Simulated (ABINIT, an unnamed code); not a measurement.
# How the form of the self-energy moves the gap of BiOCl (P4/nmm)

Aim: compare treatments of exchange, screening and correlation for the gap of BiOCl (P4/nmm).

Main program and level: ABINIT 10.8.3; PBEsol and many-body steps on it, plane waves.

**The experiments to reproduce.**

- Gap 3.44 eV: optical gap from Tauc plot; UV-vis diffuse reflectance; powder (hydrothermal powder) (“Synergistic Piezo-Photocatalysis of BiOCl/NaNbO3 Heterojunction Piezoelectric Composite for High-Efficient Organic Pollutant Degradation”, 2022, pmc:8839476).

- Gap 3.36 eV: optical gap from Kubelka-Munk/Tauc analysis; UV-vis diffuse reflectance; powder (solvothermal hierarchical microspheres made without additive) (“Hydrothermal Crystallization of Bismuth Oxychlorides (BiOCl) Using Different Shape Control Reagents”, 2021, pmc:8123882).

Report form: the programs' logs are mostly left out.

## 1. The structure

Symmetry: P4/nmm, No. 129, tetragonal system. Conventional cell: a = 3.886 Å, b = 3.886 Å, c = 7.349 Å, α = 90.00°, β = 90.00°, γ = 90.00°. Bi has 4 O at 2.31 Å and 4 Cl at 3.06 Å nearest. Cl has 4 Bi at 3.06 Å nearest. Nearest to O lie 4 Bi at 2.31 Å. Farther neighbours and most contacts between anions are not listed.

The cell and positions come from the Crystallography Open Database and are kept as given unless a step says otherwise. Spin-orbit coupling is left out unless a step names it.

## 2. Empty states on the mesh, 4×4×2 mesh, 360 bands

This step: ABINIT 10.8.3; DFT, PBEsol, plane waves, norm-conserving pseudopotentials.

The sums over transitions need many empty states on a uniform mesh; this step solves for them.

Contents of run.abi:

```
acell 3*1.0 Angstrom
rprim 
  3.885510000000 0.000000000000 0.000000000000
  0.000000000000 3.885510000000 0.000000000000
  0.000000000000 0.000000000000 7.348900000000
ntypat 3
znucl 83 17 8
natom 6
typat 1 1 2 2 3 3
xred 
  0.500000000000 0.000000000000 0.329040000000
  0.000000000000 0.500000000000 0.670960000000
  0.000000000000 0.500000000000 0.147200000000
  0.500000000000 0.000000000000 0.852800000000
  0.000000000000 0.000000000000 0.500000000000
  0.500000000000 0.500000000000 0.500000000000
pp_dirpath "pseudos"
pseudos "Bi.upf, Cl.upf, O.upf"
ecut 42
ngkpt 4 4 2
nshiftk 1
shiftk 0 0 0
kptopt 1
chksymbreak 0
iscf -2
irdden 1
istwfk *1
nband 360
nbdbuf 32
tolwfr 1e-09
nstep 60
prtvol 0
indata_prefix "in"
outdata_prefix "out"
tmpdata_prefix "tmp"
```

Run with:

```console
$ OMP_NUM_THREADS=1 mpirun -n 4 abinit run.abi > log
```

It took 9.2 min on 4 MPI ranks of AMD EPYC 9R45, shared host; peak memory 1.1 GiB; 37 min of CPU time.

This step gave:

```
gap                                                           : 2.623 eV
k of the valence top                                          : 0.5, 0, 0.5
k of the conduction bottom                                    : 0, 0, 0.5
least direct gap                                              : 2.927 eV
k points computed                                             : 12
lowest point of the top converged band, above the valence top : 99.5387 eV
```

On this mesh the gap is 2.623 eV.

The density comes from a self-consistent run that is not shown.

## 3. Screening, 4×4×2 mesh, 155 bands, screening to 141.5 eV

The RPA dielectric matrix is built and inverted for each q.

This step: RPA screening on PBEsol, plane waves, norm-conserving pseudopotentials.

Edit run.abi of step 2 so:

```diff
@@ -24,10 +24,11 @@
 chksymbreak 0
-iscf -2
-irdden 1
 istwfk *1
-nband 360
-nbdbuf 32
-tolwfr 1e-09
-nstep 60
-prtvol 0
+occopt 1
+irdwfk 1
+optdriver 3
+nband 155
+ecuteps 5.2
+inclvkb 2
+awtr 1
+symchi 1
 indata_prefix "in"
```

It took 2.9 min on 4 MPI ranks; peak memory 3.6 GiB.

This step gave:

```yaml
eps_infinity_with_local_fields_on_this_mesh_along_the_program_s_q_direction: 6.028
the_same_without_local_fields: 6.902
plasma_frequency: 29.91 eV
plane_waves_in_the_screening_matrix: 427
```

Local fields lower ε∞ by 13 %. On a Γ-centred mesh this coarse the value itself is usually too large, while a short band sum pulls it down.

## 4. G0W0, Godby-Needs plasmon pole

The self-energy is evaluated for the states that the input lists, and the levels follow from it, in one-shot runs by the linearised quasiparticle equation.

This step: G0W0 on PBEsol, plane waves, norm-conserving pseudopotentials.

Edit run.abi of step 3 so:

```diff
@@ -27,8 +27,19 @@
 irdwfk 1
-optdriver 3
+optdriver 4
 nband 155
+gwcalctyp 0
+ecutsigx 42
+symsigma 1
+nkptgw 3
+kptgw 
+  0.5000000000 0.0000000000 0.5000000000
+  0.0000000000 0.0000000000 0.5000000000
+  0.0000000000 0.0000000000 0.0000000000
+bdgw 
+  35 38
+  35 38
+  35 38
 ecuteps 5.2
-inclvkb 2
-awtr 1
-symchi 1
+irdscr 1
+ppmodel 1
 indata_prefix "in"
```

Run time: 45 s. Hardware: 4 MPI ranks; peak memory 2.9 GiB; 3 min of CPU time.

Numbers from this step:

```yaml
g0w0_gap_on_the_points_computed: 3.773 eV
starting_gap_on_the_mesh: 2.623 eV
k_of_the_valence_top: 0.5, 0, 0.5
k_of_the_conduction_bottom: 0, 0, 0.5
z_at_the_valence_top: 0.793
z_at_the_conduction_bottom: 0.834
least_direct_g0w0_gap_on_the_computed_points: 3.784 eV
```

The gap on the mesh goes from 2.62 eV to 3.77 eV, a correction of +1.15 eV.

## 5. G0W0, von der Linden-Horsch plasmon pole

Edit run.abi of step 4 so:

```diff
@@ -43,3 +43,3 @@
 irdscr 1
-ppmodel 1
+ppmodel 3
 indata_prefix "in"
```

It took 21 s on 4 MPI ranks; peak memory 2.6 GiB; 85 s of CPU time.

This step gave:

- G0W0 gap on the points computed: 3.740 eV
- starting gap on the mesh: 2.623 eV
- k of the valence top: 0, 0, 0.5
- k of the conduction bottom: 0, 0, 0.5
- Z at the valence top: 0.852
- Z at the conduction bottom: 0.891
- least direct G0W0 gap on the computed points: 3.740 eV

Against G0W0 in ABINIT (4×4×2 mesh, 155 bands, screening to 141.5 eV, Godby-Needs plasmon pole), the gap moves by −0.033 eV.

## 6. G0W0, Engel-Farid plasmon pole

Edit run.abi of step 5 so:

```diff
@@ -43,3 +43,3 @@
 irdscr 1
-ppmodel 3
+ppmodel 4
 indata_prefix "in"
```

Run time: 21 s. Hardware: 4 MPI ranks; peak memory 2.7 GiB.

This step gave:

```
G0W0 gap on the points computed              : 3.772 eV
starting gap on the mesh                     : 2.623 eV
k of the valence top                         : 0, 0, 0.5
k of the conduction bottom                   : 0, 0, 0.5
least direct G0W0 gap on the computed points : 3.772 eV
```

Against G0W0 in ABINIT (4×4×2 mesh, 155 bands, screening to 141.5 eV, Godby-Needs plasmon pole), the gap moves by −0.001 eV.

## 7. One-shot Hartree-Fock

This step: one-shot Hartree-Fock on PBEsol, plane waves, norm-conserving pseudopotentials.

Edit run.abi of step 6 so:

```diff
@@ -28,4 +28,4 @@
 optdriver 4
-nband 155
-gwcalctyp 0
+nband 40
+gwcalctyp 5
 ecutsigx 42
@@ -41,5 +41,4 @@
   35 38
-ecuteps 5.2
-irdscr 1
-ppmodel 4
+ixc_sigma 40
+fftgw 31
 indata_prefix "in"
```

Run time: 7.1 s. Hardware: 4 MPI ranks; peak memory 2.1 GiB; 27 s of CPU time.

Numbers from this step:

| Quantity | Value |
| --- | --- |
| quasiparticle gap on the points computed | 9.99 eV |
| starting gap on the mesh | 2.623 eV |
| k of the valence top | 0.5, 0, 0.5 |
| k of the conduction bottom | 0, 0, 0.5 |
| least direct quasiparticle gap on the computed points | 10.73 eV |

Against G0W0 in ABINIT (4×4×2 mesh, 155 bands, screening to 141.5 eV, Godby-Needs plasmon pole), the gap moves by +6.217 eV.

## 8. Screening, 4×4×2 mesh, 155 bands, screening to 141.5 eV

This step: RPA screening on PBEsol, plane waves, norm-conserving pseudopotentials.

Edit run.abi of step 7 so:

```diff
@@ -27,18 +27,14 @@
 irdwfk 1
-optdriver 4
-nband 40
-gwcalctyp 5
-ecutsigx 42
-symsigma 1
-nkptgw 3
-kptgw 
-  0.5000000000 0.0000000000 0.5000000000
-  0.0000000000 0.0000000000 0.5000000000
-  0.0000000000 0.0000000000 0.0000000000
-bdgw 
-  35 38
-  35 38
-  35 38
-ixc_sigma 40
-fftgw 31
+optdriver 3
+nband 155
+ecuteps 5.2
+inclvkb 2
+awtr 1
+symchi 1
+gwcalctyp 2
+nfreqre 16
+freqremax 40 eV
+nfreqim 8
+spmeth 1
+nomegasf 120
 indata_prefix "in"
```

Wall time 6.1 min (4 MPI ranks); peak memory 5.3 GiB.

Numbers from this step:

- ε∞ with local fields, on this mesh, along the program's q direction: 6.206
- the same without local fields: 7.114
- plasma frequency: 29.91 eV
- plane waves in the screening matrix: 427

## 9. G0W0, contour deformation

This step: G0W0 on PBEsol, plane waves, norm-conserving pseudopotentials.

Edit run.abi of step 8 so:

```diff
@@ -27,14 +27,18 @@
 irdwfk 1
-optdriver 3
+optdriver 4
 nband 155
+gwcalctyp 2
+ecutsigx 42
+symsigma 1
+nkptgw 3
+kptgw 
+  0.5000000000 0.0000000000 0.5000000000
+  0.0000000000 0.0000000000 0.5000000000
+  0.0000000000 0.0000000000 0.0000000000
+bdgw 
+  35 38
+  35 38
+  35 38
 ecuteps 5.2
-inclvkb 2
-awtr 1
-symchi 1
-gwcalctyp 2
-nfreqre 16
-freqremax 40 eV
-nfreqim 8
-spmeth 1
-nomegasf 120
+irdscr 1
 indata_prefix "in"
```

Run time: 36 s. Hardware: 4 MPI ranks; peak memory 3.9 GiB; 2.4 min of CPU time.

Numbers from this step:

```yaml
g0w0_gap_on_the_points_computed: 3.752 eV
starting_gap_on_the_mesh: 2.623 eV
k_of_the_valence_top: 0.5, 0, 0.5
k_of_the_conduction_bottom: 0, 0, 0.5
least_direct_g0w0_gap_on_the_computed_points: 3.789 eV
```

Against G0W0 in ABINIT (4×4×2 mesh, 155 bands, screening to 141.5 eV, Godby-Needs plasmon pole), the gap moves by −0.021 eV.

## 10. Side by side

Times are wall times on 4 MPI ranks of AMD EPYC 9R45, shared host, good to a factor of about two. A run's time includes the screening step that it read.

| run | mesh | bands | screening cutoff (eV) | DFT gap (eV) | gap on the mesh (eV) | direct (eV) | ε∞ used | time |
| --- | --- | --- | --- | --- | --- | --- | --- | --- |
| G0W0, Godby-Needs plasmon pole | 4×4×2 | 155 | 141.5 | 2.623 | 3.773 | 3.784 | 6.03 | 3.6 min |
| G0W0, von der Linden-Horsch plasmon pole | 4×4×2 | 155 | 141.5 | 2.623 | 3.740 | 3.740 | 6.03 | 3.2 min |
| G0W0, Engel-Farid plasmon pole | 4×4×2 | 155 | 141.5 | 2.623 | 3.772 | 3.772 | 6.03 | 3.2 min |
| one-shot Hartree-Fock | 4×4×2 | - | - | 2.623 | 9.990 | 10.734 | - | 7.1 s |
| G0W0, contour deformation | 4×4×2 | 155 | 141.5 | 2.623 | 3.752 | 3.789 | 6.21 | 6.7 min |

## 11. What came out

```yaml
g0w0_godby_needs_plasmon_pole: 3.773 eV
g0w0_von_der_linden_horsch_plasmon_pole: 3.740 eV
g0w0_engel_farid_plasmon_pole: 3.772 eV
one_shot_hartree_fock: 9.990 eV
g0w0_contour_deformation: 3.752 eV
known_limits: not at the basis limit; no spin-orbit coupling; coarse k mesh
```

In words: G0W0, von der Linden-Horsch plasmon pole: −0.033 eV against G0W0, Godby-Needs plasmon pole. G0W0, Engel-Farid plasmon pole: −0.001 eV against G0W0, Godby-Needs plasmon pole. One-shot Hartree-Fock: +6.217 eV against G0W0, Godby-Needs plasmon pole. G0W0, contour deformation: −0.021 eV against G0W0, Godby-Needs plasmon pole. Bare exchange alone opens the gap to 9.99 eV; against G0W0, correlation takes back 6.22 eV. Against experiment, by G0W0, Godby-Needs plasmon pole: the gap of 3.77 eV lies +0.33 eV from the measured 3.44 eV (optical, 2022); the gap of 3.77 eV lies +0.41 eV from the measured 3.36 eV (optical, 2021). An exciton line or allowed optical edge lies below the quasiparticle gap by the binding energy; a forbidden edge can push the onset above it. These are gaps on the mesh, at modest bands and cutoff. The calculation has static nuclei and no excitons; a measured gap holds zero-point and thermal motion, which mostly lowers it. With atoms this heavy the missing spin-orbit coupling can matter too. Bands and cutoff are finite, so the gap is not at the basis limit. The miss can reach some tenths of an eV and take either sign; the mesh is an error of its own. In the G0W0 runs levels were corrected at 3 k points alone, so a gap called «on the mesh» is the least over those, and an edge elsewhere would be missed. A denser mesh or path gives a starting gap of 2.55 eV: the GW mesh misses a band edge, so its gaps are not the fundamental one. The 4×4×2 mesh is coarse for this cell, which bears on the long-range parts of exchange and screening. Where an edge is built on 6p states of lead, bismuth or thallium, scalar-relativistic gaps usually stand too wide, by a few tenths to over one eV.

[Paths, hosts, dates, memory and timing lines, banners, echoed tables and standing remarks are left out of the program output.]

[Logs are printed without paths, hosts, clocks, repeated set-up lines and the standing remarks that a program may print on its own settings, such as how far it seeks lower states.]

[Runs of the session that timed out or met a known fault of the program may be left out.]

[Hosts, paths, dates, database ids (printed as entryN), source tags and the programs' standing remarks are cut or masked in the printed files.]

[G0W0 gaps are taken among the corrected bands and points alone; a level outside them can change the order at an edge.]

[Where the unnamed code stands beside ABINIT at settings called matched, ABINIT's density can come from a denser mesh and the files from another edition; pairs whose starting gaps differed by over 0.03 eV were left out, so agreement reads better than it is.]
